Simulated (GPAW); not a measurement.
# Optical response of CuI (Marshite)

Aim: the dielectric function of CuI (Marshite), and the optical constants that follow from it. The cell comes from an older database entry, whose edges can differ from later determinations, mostly by under a per cent.

Main program and level: GPAW 26.7.0; DFT, PBE, plane-wave PAW (GPAW data sets), scalar-relativistic, RPA, optical limit.

This is a report of a sequence of runs, with most program output left out.

The database entry behind the starting cell differs from later determinations by our own check (about 0.15 % long (mineral sample)), so it need not match the best structure at ambient conditions.

### 1. Starting point

Symmetry: F-43m, No. 216, cubic system. Conventional cell: a = 6.063 Å, b = 6.063 Å, c = 6.063 Å, α = 90.00°, β = 90.00°, γ = 90.00°. Nearest to I lie 4 Cu at 2.63 Å. Cu has 4 I at 2.63 Å nearest. Farther neighbours and most contacts between anions are not listed.

### 2. Ground state

The self-consistent density comes first; it also tells whether there is a gap, which decides the occupations and the need for a Drude term.

This step: DFT, PBE, plane-wave PAW (GPAW data sets), scalar-relativistic, ground state (GPAW 26.7.0).

File gs.py:

```python
from ase import Atoms
from ase.dft.bandgap import bandgap
from gpaw import GPAW, PW, FermiDirac

atoms = Atoms(['I', 'Cu'],
              cell=[[0.000000000000, 3.031500000000, 3.031500000000],
                    [3.031500000000, 0.000000000000, 3.031500000000],
                    [3.031500000000, 3.031500000000, 0.000000000000]],
              scaled_positions=[[0.000000000000, 0.000000000000, 0.000000000000],
                                [0.750000000000, 0.750000000000, 0.750000000000]],
              pbc=[True, True, True])
atoms.calc = GPAW(mode=PW(500), xc='PBE', kpts={'size': (6, 6, 6), 'gamma': True},
                  occupations=FermiDirac(0.05), maxiter=150, txt='gs.txt')
print('energy (eV)', atoms.get_potential_energy())
print('Fermi level (eV)', atoms.calc.get_fermi_level())
print('valence electrons', atoms.calc.get_number_of_electrons())
print('gap (eV)', bandgap(atoms.calc, output=None)[0])
print('direct gap (eV)', bandgap(atoms.calc, direct=True, output=None)[0])
atoms.calc.write('gs.gpw')
```

Launch:

```bash
$ OMP_NUM_THREADS=1 python gs.py
```

It took 7.3 s on 1 thread of Arm Neoverse V1, shared host; peak memory 0.14 GiB.

Numbers from this step:

```
energy                 : -5.441 eV
Fermi energy           : 5.073 eV
gap on the k-mesh      : 1.137 eV
direct gap on the mesh : 1.137 eV
electrons              : 18
```

There is a gap, 1.14 eV on this mesh (points off the mesh can give less), so no carriers' term is needed.

### 3. Bands for the response

At the fixed density, many empty bands are solved on the mesh of the response, since the spectrum sums over them.

This step: DFT, PBE, plane-wave PAW (GPAW data sets), scalar-relativistic, bands at fixed density (GPAW 26.7.0).

File nscf.py:

```python
from ase.dft.bandgap import bandgap
from gpaw import GPAW, FermiDirac

calc = GPAW('gs.gpw').fixed_density(kpts={'size': (10, 10, 10), 'gamma': True}, nbands=43, convergence={'bands': 37},
                                    occupations=FermiDirac(0.001), txt='nscf.txt')
print('gap (eV)', bandgap(calc, output=None)[0])
print('direct gap (eV)', bandgap(calc, direct=True, output=None)[0])
print('top band over the Fermi level (eV)', min(calc.get_eigenvalues(kpt=k)[36] for k in range(len(calc.get_ibz_k_points()))) - calc.get_fermi_level())
calc.write('full.gpw', mode='all')
```

Launch:

```bash
$ OMP_NUM_THREADS=1 python nscf.py
```

Run time: 89 s. Hardware: 1 thread; peak memory 0.21 GiB.

### 4. Dielectric function, RPA

Transitions between filled and empty bands, summed over the zone, give the optical response, so mesh, band count and broadening shape it.

The induced potential is part of this response.

This step: DFT, PBE, plane-wave PAW (GPAW data sets), scalar-relativistic, RPA, optical limit (GPAW 26.7.0).

File df.py:

```python
from gpaw.response.df import DielectricFunction

df = DielectricFunction('full.gpw', frequencies={'type': 'nonlinear', 'domega0': 0.03, 'omega2': 8},
                        ecut=60,
                        eta=0.2,
                        nbands=37,
                        txt='df.txt')
for direction in ['x']:
    df.get_dielectric_function(xc='RPA', direction=direction, filename=f'df_{direction}.csv')
```

Launch:

```bash
$ OMP_NUM_THREADS=1 python df.py
```

Run time: 11 s. Hardware: 1 thread; peak memory 0.3 GiB.

Numbers from this step:

```
electronic dielectric constant ε∞, mean over x, y and z (by symmetry where fewer were run) : 6.073
```

Sum at mesh points, not converged in k; values under the direct gap are tails of Lorentzian lines. Table of Im ε, E ∥ x by photon energy; read off at these points:

| photon energy (eV) | Im ε, E ∥ x |
| --- | --- |
| 0.00 | 0 |
| 0.50 | 0.103 |
| 1.00 | 0.491 |
| 1.50 | 0.785 |
| 2.00 | 1.28 |
| 2.50 | 2.12 |
| 3.00 | 3.29 |
| 3.34 | 4.19 |
| 3.50 | 3.71 |
| 4.00 | 4.84 |
| 4.50 | 6.11 |
| 4.61 | 6.33 |
| 5.00 | 4.05 |
| 5.50 | 3.98 |
| 6.00 | 5.46 |
| 6.50 | 5.55 |
| 7.00 | 6.74 |
| 7.27 | 6.97 |
| 7.50 | 5.77 |
| 8.00 | 2.95 |
| 8.50 | 3.02 |
| 9.00 | 2.78 |
| 9.50 | 3.13 |
| 10.00 | 2.55 |
| 10.50 | 2.12 |
| 11.00 | 1.50 |
| 11.50 | 1.23 |
| 12.00 | 1.25 |
| 12.50 | 1.09 |
| 13.00 | 1.04 |
| 13.50 | 0.942 |
| 14.00 | 0.811 |
| 14.50 | 0.703 |
| 15.00 | 0.760 |
| 15.50 | 0.677 |
| 16.00 | 0.617 |
| 16.50 | 0.552 |
| 17.00 | 0.518 |
| 17.50 | 0.614 |
| 18.00 | 0.557 |
| 18.50 | 0.452 |
| 19.00 | 0.430 |
| 19.50 | 0.365 |
| 20.00 | 0.361 |
| 20.50 | 0.352 |
| 21.00 | 0.365 |
| 21.50 | 0.356 |

Sum at mesh points, not converged in k. The reflectivity at normal incidence, E ∥ x by photon energy; read off at these points:

photon energy (eV), reflectivity at normal incidence, E ∥ x (%) and a bar:
```
     0.00       17.9 ###########
     0.50       18.2 ###########
     1.00       19.2 ############
     1.50       20.0 ############
     2.00       20.1 #############
     2.50       21.8 ##############
     3.00       22.2 ##############
     3.50       21.3 #############
     4.00       25.7 #################
     4.50       27.2 ##################
     4.65       28.1 ###################
     5.00       20.4 #############
     5.50       20.2 #############
     6.00       25.2 ################
     6.50       26.4 #################
     7.00       32.4 ######################
     7.50       42.7 ##############################
     8.00       33.2 #######################
     8.50       25.4 #################
     9.00       24.2 ################
     9.50       26.0 #################
    10.00       32.4 ######################
    10.50       31.4 #####################
    10.81       34.3 ########################
    11.00       33.0 #######################
    11.50       28.0 ###################
    12.00       21.4 ##############
    12.50       24.1 ################
    13.00       21.4 ##############
    13.50       19.7 ############
    14.00       19.2 ############
    14.50       15.7 #########
    15.00       13.1 #######
    15.50       13.6 ########
    16.00       12.3 #######
    16.50        9.6 #####
    17.00        8.5 ####
    17.50        7.2 ###
    17.94       10.6 #####
    18.00       10.4 #####
    18.50        8.7 ####
    19.00        7.5 ###
    19.50        6.0 ##
    20.00        4.9 #
    20.50        4.1 
    21.00        3.8 
    21.50        4.0
```

The loss function −Im 1/ε at q → 0, E ∥ x has structure finer than the step of the table below, so its rows give means over 1 eV, whole bins alone (the curve runs from 0 to 21.9 eV). Peaks (eV: height): 16.2: 1.56, 18.4: 1.55.

Sum at mesh points, not converged in k; values under the direct gap are tails of Lorentzian lines. The loss function −Im 1/ε at q → 0, E ∥ x by energy loss; means over each step:

energy loss (eV), loss function −Im 1/ε at q → 0, E ∥ x and a bar:
```
        1       0.01 
        2       0.03 
        3       0.06 #
        4       0.08 #
        5       0.15 ###
        6       0.13 ##
        7       0.14 ###
        8       0.28 ######
        9       0.34 #######
       10       0.36 #######
       11       0.54 ###########
       12       0.78 ################
       13       0.97 ###################
       14       1.23 #########################
       15       1.33 ###########################
       16       1.48 ##############################
       17       1.34 ###########################
       18       1.41 #############################
       19       1.42 #############################
       20       1.11 ######################
       21       0.95 ###################
```

The Im ε, E ∥ x has structure finer than the step of the table below, so its rows give means over 1 eV, whole bins alone (the curve runs from 0 to 21.9 eV). Peaks (eV: height): without local fields 4.6: 7.23, 6.9: 9.18; with local fields 3.3: 4.19, 4.6: 6.33, 7.3: 6.98.

Sum at mesh points, not converged in k; values under the direct gap are tails of Lorentzian lines. The Im ε, E ∥ x by photon energy; means over each step:

| photon energy (eV) | without local fields | with local fields |
| --- | --- | --- |
| 1 | 0.443 | 0.444 |
| 2 | 1.47 | 1.47 |
| 3 | 3.39 | 3.37 |
| 4 | 5.12 | 4.74 |
| 5 | 5.72 | 4.69 |
| 6 | 7.42 | 5.23 |
| 7 | 8.02 | 6.42 |
| 8 | 3.90 | 3.37 |
| 9 | 3.83 | 2.90 |
| 10 | 2.48 | 2.60 |
| 11 | 1.43 | 1.58 |
| 12 | 1.22 | 1.21 |
| 13 | 0.999 | 1.01 |
| 14 | 0.825 | 0.818 |
| 15 | 0.762 | 0.724 |
| 16 | 0.621 | 0.611 |
| 17 | 0.568 | 0.550 |
| 18 | 0.448 | 0.561 |
| 19 | 0.356 | 0.414 |
| 20 | 0.325 | 0.357 |
| 21 | 0.304 | 0.362 |

From ε follow the optical constants at some laser and lamp lines:

| wavelength (nm) | n | k | R (%) | 1/α |
| --- | --- | --- | --- | --- |
| 1550 | 2.53 | 0.048 | 18.8 | 2.6 µm |
| 1064 | 2.54 | 0.137 | 19.0 | 616 nm |
| 450 | 2.75 | 0.576 | 23.6 | 62 nm |
| 405 | 2.62 | 0.625 | 22.3 | 52 nm |
| 365 | 2.51 | 0.821 | 22.7 | 35 nm |
| 248 | 1.91 | 1.060 | 20.4 | 19 nm |
| 193 | 2.06 | 1.381 | 26.9 | 11 nm |

Below the direct gap, k and the depth come from the tails of the Lorentzian lines, not from transitions.

Rows near the edge hang on the gap, which this functional as a rule makes too small, and phonon-assisted absorption is left out.

### 5. What came out

| Property | Result |
| --- | --- |
| electronic dielectric constant ε∞, mean over x, y and z (by symmetry where fewer were run) (RPA) | 6.07 |

In words: At this level (PBE, RPA) CuI has ε∞ = 6.07 and n = 2.53 at 1550 nm. On the mesh the gap is 1.14 eV and the least direct gap 1.14 eV. Local fields change the static value along x from 6.70 to 6.07 (-9 %). Excitons and phonon-assisted transitions are missing; PBE gaps are as a rule too small, which pulls the onset down and ε∞ up. Spin-orbit coupling is left out although heavy atoms are present. In this version of GPAW the matrix elements of the optical limit are incomplete, which can lower ε − 1 by up to a tenth where first-row anions or d states rule, and shift it by more in d metals. The sum runs over mesh points 0.18 Å⁻¹ apart with no interpolation, so peaks are partly noise of the mesh; over so small a direct gap single mesh points weigh heavily, so ε∞, n and their changes from run to run can be far off.

[Machine, clock and banner lines and Python warnings are left out of the logs.]

[Logs are printed without paths, hosts, clocks, repeated set-up lines and the standing remarks that a program may print on its own settings, such as how far it seeks lower states.]

[Hosts, paths, dates, database ids (printed as entryN), source tags and the programs' standing remarks are cut or masked in the printed files.]
